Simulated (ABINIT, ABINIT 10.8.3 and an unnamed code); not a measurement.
**GaCuSe2 (I-42d): one GW calculation in two programs**

Aim: repeat a many-body step on GaCuSe2 (I-42d) in a second program.

Method: PBE and many-body steps on it, plane waves, in ABINIT 10.8.3 and the unnamed code.

Report form: the programs' logs are mostly left out.

In doubt: a PseudoDojo file used here is known to give poor structures and forces (steps 2, 3, 4, 5), which bears on pressures, cells, forces and phonons; one-shot GW on d or f shells is unsure (step 6), so the values of those runs are not to be relied on.

### Step 1. Set-up

The structure is tetragonal, space group I-42d (No. 122). The conventional cell has a = 5.619 Å, b = 5.619 Å, c = 11.026 Å, α = 90.00°, β = 90.00°, γ = 90.00°. Nearest to Ga lie 4 Se at 2.42 Å. Nearest to Cu lie 4 Se at 2.42 Å. Nearest to Se lie 2 Ga at 2.42 Å and 2 Cu at 2.42 Å. Farther neighbours and most contacts between anions are not listed.

The cell and positions come from the Crystallography Open Database and are kept as given unless a step says otherwise.

### Step 2. Empty states on the mesh, 2×2×2 mesh, 406 bands

This step: ABINIT 10.8.3; DFT, PBE, plane waves, norm-conserving pseudopotentials.

The sums over transitions need many empty states on a uniform mesh; this step solves for them.

File run.abi:

```
acell 3*1.0 Angstrom
rprim 
  -2.809550000000 2.809550000000 5.513000000000
  2.809550000000 -2.809550000000 5.513000000000
  2.809550000000 2.809550000000 -5.513000000000
ntypat 3
znucl 31 29 34
natom 8
typat 1 1 2 2 3 3 3 3
xred 
  0.500000000000 0.500000000000 0.000000000000
  0.250000000000 0.750000000000 0.500000000000
  0.000000000000 0.000000000000 0.000000000000
  0.750000000000 0.250000000000 0.500000000000
  0.375000000000 0.375620000000 0.500620000000
  0.624380000000 0.125000000000 0.999380000000
  0.875000000000 0.874380000000 0.499380000000
  0.125620000000 0.625000000000 0.000620000000
pp_dirpath "pseudos"
pseudos "Ga.upf, Cu.upf, Se.upf"
ecut 50
ngkpt 2 2 2
nshiftk 1
shiftk 0 0 0
kptopt 1
chksymbreak 0
iscf -2
irdden 1
istwfk *1
nband 406
nbdbuf 36
tolwfr 1e-09
nstep 60
prtvol 0
indata_prefix "in"
outdata_prefix "out"
tmpdata_prefix "tmp"
```

Run with:

```console
OMP_NUM_THREADS=4 mpirun -n 4 abinit run.abi > log
```

Numbers from this step:

* gap: 0.2242 eV
* k of the valence top: 0, 0, 0
* k of the conduction bottom: 0, 0, 0
* least direct gap: 0.2242 eV
* k points computed: 4
* lowest point of the top converged band, above the valence top: 71.3575 eV

On this mesh the gap is 0.224 eV.

The density comes from a self-consistent run that is not shown.

### Step 3. Screening, 2×2×2 mesh, 203 bands, screening to 114.3 eV

The RPA dielectric matrix is built and inverted for each q.

This step: RPA screening on PBE, plane waves, norm-conserving pseudopotentials.

run.abi: that of step 2 with these lines changed.

```diff
@@ -26,10 +26,11 @@
 chksymbreak 0
-iscf -2
-irdden 1
 istwfk *1
-nband 406
-nbdbuf 36
-tolwfr 1e-09
-nstep 60
-prtvol 0
+occopt 1
+irdwfk 1
+optdriver 3
+nband 203
+ecuteps 4.2
+inclvkb 2
+awtr 1
+symchi 1
 indata_prefix "in"
@@ -37 +38,2 @@
 tmpdata_prefix "tmp"
+gwmem 10
```

Run with:

```console
OMP_NUM_THREADS=1 mpirun -n 16 abinit run.abi > log
```

This step gave:

- ε∞ with local fields, on this mesh, along the program's q direction: 338.8
- the same without local fields: 373.8
- plasma frequency: 37.34 eV
- plane waves in the screening matrix: 461

Local fields lower ε∞ by 9 %. The value itself is an artefact of the mesh, where one narrow direct gap carries too much weight.

### Step 4. ABINIT, norm-conserving, Godby-Needs plasmon pole

The self-energy is evaluated for the states that the input lists, and the levels follow from it, in one-shot runs by the linearised quasiparticle equation.

This step: G0W0 on PBE, plane waves, norm-conserving pseudopotentials.

run.abi: that of step 3 with these lines changed.

```diff
@@ -29,8 +29,15 @@
 irdwfk 1
-optdriver 3
+optdriver 4
 nband 203
+gwcalctyp 0
+ecutsigx 50
+symsigma 1
+nkptgw 1
+kptgw 
+  0.0000000000 0.0000000000 0.0000000000
+bdgw 
+  86 90
 ecuteps 4.2
-inclvkb 2
-awtr 1
-symchi 1
+irdscr 1
+ppmodel 1
 indata_prefix "in"
@@ -38,2 +45,2 @@
 tmpdata_prefix "tmp"
-gwmem 10
+gwmem 00
```

Numbers from this step:

| Item | Value |
| --- | --- |
| G0W0 gap on the points computed | 0.5980 eV |
| starting gap on the mesh | 0.2242 eV |
| k of the valence top | 0, 0, 0 |
| k of the conduction bottom | 0, 0, 0 |
| Z at the valence top | 0.757 |
| Z at the conduction bottom | 0.813 |
| least direct G0W0 gap on the computed points | 0.5980 eV |

The gap on the mesh goes from 0.22 eV to 0.60 eV, a correction of +0.37 eV.

### Step 5. The unnamed code, norm-conserving, Godby-Needs plasmon pole

This step: unnamed code; G0W0 on PBE, plane waves, norm-conserving pseudopotentials.

G0W0 replaces the xc potential by the self-energy, built once from these orbitals. Only a window of levels is corrected, while the sums run over the empty bands that the input names.

File input.yaml:

```yaml
crystal:
  lattice:
    - [-2.80955, 2.80955, 5.513]
    - [2.80955, -2.80955, 5.513]
    - [2.80955, 2.80955, -5.513]
  atoms:
    - { symbol: Ga, position: [0.5, 0.5, 0.0] }
    - { symbol: Ga, position: [0.25, 0.75, 0.5] }
    - { symbol: Cu, position: [0.0, 0.0, 0.0] }
    - { symbol: Cu, position: [0.75, 0.25, 0.5] }
    - { symbol: Se, position: [0.375, 0.37562, 0.50062] }
    - { symbol: Se, position: [0.62438, 0.125, 0.99938] }
    - { symbol: Se, position: [0.875, 0.87438, 0.49938] }
    - { symbol: Se, position: [0.12562, 0.625, 0.00062] }
kpoints:
  mp_grid: { grid: [2, 2, 2] }
hamiltonian:
  xc: pbe
  pseudopotentials: { kind: nc, accuracy: stringent }
scf:
  occupations: { method: fixed }
gw:
  n_empty_bands: 115
  ecut_chi: 114.29
  qp_bands: [v2, c2]
  qp_kpoints: [[0.0, 0.0, 0.0]]
  screening: { model: godby_needs }
  pair_densities: pseudo
  plasmon_pole_fit_frequency: 37.3382
basis:
  ecutwfc: 1360.57
```

Run with:

```console
dft run input.yaml --threads 16 --pin off --max-ram 29491MiB --backend cpu --events-out ev --progress --plain --runs-dir out
```

Run time: 21 s. Hardware: 16 threads; peak memory 2.6 GiB; 4.3 min of CPU time.

This step gave:

```
G0W0 gap on the points computed : 0.5574 eV
starting gap on the mesh        : 0.2095 eV
Z at the valence top            : 0.7508
Z at the conduction bottom      : 0.7982
k of the valence top            : 0, 0, 0
k of the conduction bottom      : 0, 0, 0
gap by the linearised equation  : 0.5589 eV
```

Against G0W0 in ABINIT (2×2×2 mesh, 203 bands, screening to 114.3 eV, Godby-Needs plasmon pole), the gap moves by −0.041 eV.

### Step 6. The unnamed code, PAW, contour deformation

This step: G0W0 on PBE, plane waves, PAW.

input.yaml: that of step 5 with these lines changed.

```diff
@@ -18,3 +18,2 @@
   xc: pbe
-  pseudopotentials: { kind: nc, accuracy: stringent }
 scf:
@@ -26,6 +25,2 @@
   qp_kpoints: [[0.0, 0.0, 0.0]]
-  screening: { model: godby_needs }
-  pair_densities: pseudo
-  plasmon_pole_fit_frequency: 37.3382
-basis:
-  ecutwfc: 1360.57
+  screening: { model: contour_deformation }
```

Run time: 6.7 s. Hardware: 16 threads; peak memory 0.92 GiB; 70 s of CPU time.

This step gave:

| Quantity | Value |
| --- | --- |
| G0W0 gap on the points computed | 0.8170 eV |
| starting gap on the mesh | 0.2169 eV |
| Z at the valence top | 0.6826 |
| Z at the conduction bottom | 0.7464 |
| k of the valence top | 0, 0, 0 |
| k of the conduction bottom | 0, 0, 0 |
| gap by the linearised equation | 0.8347 eV |

Against G0W0 in ABINIT (2×2×2 mesh, 203 bands, screening to 114.3 eV, Godby-Needs plasmon pole), the gap moves by +0.219 eV.

### Step 7. The runs together

Times are wall times on the hardware named with each run, good to a factor of about two.

```
                                              run   mesh  bands  screening cutoff (eV)  DFT gap (eV)  gap on the mesh (eV)  direct (eV)  ε∞ used    time
ABINIT, norm-conserving, Godby-Needs plasmon pole  2×2×2    203                  114.3         0.224                 0.598        0.598   338.82       -
unnamed code, norm-conserving, Godby-Needs plasmon pole  2×2×2    203                 114.29         0.210                 0.557            -   615.36    21 s
                unnamed, PAW, contour deformation  2×2×2    179                 114.29         0.217                 0.817            -   566.01   6.7 s
```

### Step 8. Outcome

```
ABINIT, norm-conserving, Godby-Needs plasmon pole : 0.598 eV
unnamed code, norm-conserving, Godby-Needs plasmon pole : 0.557 eV
unnamed code, PAW, contour deformation                  : 0.817 eV
known limits                                      : not at the basis limit; screening runs away on this mesh; d shell near the gap, gap tends to lie low; no spin-orbit coupling; coarse k mesh
```

unnamed code, norm-conserving, Godby-Needs plasmon pole lies −0.041 eV from ABINIT, norm-conserving, Godby-Needs plasmon pole; the starts differ by −0.015 eV and the shifts by −0.026 eV. The unnamed code, PAW, contour deformation lies +0.219 eV from ABINIT, norm-conserving, Godby-Needs plasmon pole; the starts differ by −0.007 eV and the shifts by +0.226 eV. The unnamed code solves the quasiparticle equation for its root while ABINIT linearises it; linearised, the unnamed code gives 0.835 eV, +0.237 eV from ABINIT. Rows with PAW differ in potentials and in the treatment of core-valence exchange; only pairs with norm-conserving files and the same frequency model test the programs themselves. The unnamed code builds its density on the GW mesh itself and its time holds the whole chain; ABINIT read a density from a denser mesh. Bands and cutoff are finite, so the gap is not at the basis limit. The miss can reach some tenths of an eV and take either sign; the mesh is an error of its own. In the G0W0 runs levels were corrected at 1 k point alone, so a gap called «on the mesh» is the least over those, and an edge elsewhere would be missed. The 2×2×2 mesh is coarse for this cell (its supercell is 14 Å along the shortest edge). The RPA ε∞ on it, from the PBE start, is 317.49 and 1211.12; such meshes misread the long-range screening, most where the gap is narrow. On this mesh the RPA ε∞ passes 90, more than nearly any semiconductor shows; a coarse mesh does this where one point with a narrow direct gap carries much weight. The screening is then too strong, and the G0W0 gap should not be taken as the material's. A d shell, filled or nearly so, lies near the gap. One-shot GW converges very slowly in bands there, not always from below, and on a semilocal start the gap tends to come out low; starts rich in exact exchange can overshoot instead. The many-body steps are scalar-relativistic: spin-orbit coupling is not in them.

[Paths, hosts, dates, memory and timing lines, banners, echoed tables and standing remarks are left out of the program output.]

[Logs are printed without paths, hosts, clocks, repeated set-up lines and the standing remarks that a program may print on its own settings, such as how far it seeks lower states.]

[Runs of the session that timed out or met a known fault of the program may be left out.]

[Hosts, paths, dates, database ids (printed as entryN), source tags and the programs' standing remarks are cut or masked in the printed files.]

[G0W0 gaps are taken among the corrected bands and points alone; a level outside them can change the order at an edge.]

[Where the unnamed code stands beside ABINIT at settings called matched, ABINIT's density can come from a denser mesh and the files from another edition; pairs whose starting gaps differed by over 0.03 eV were left out, so agreement reads better than it is.]
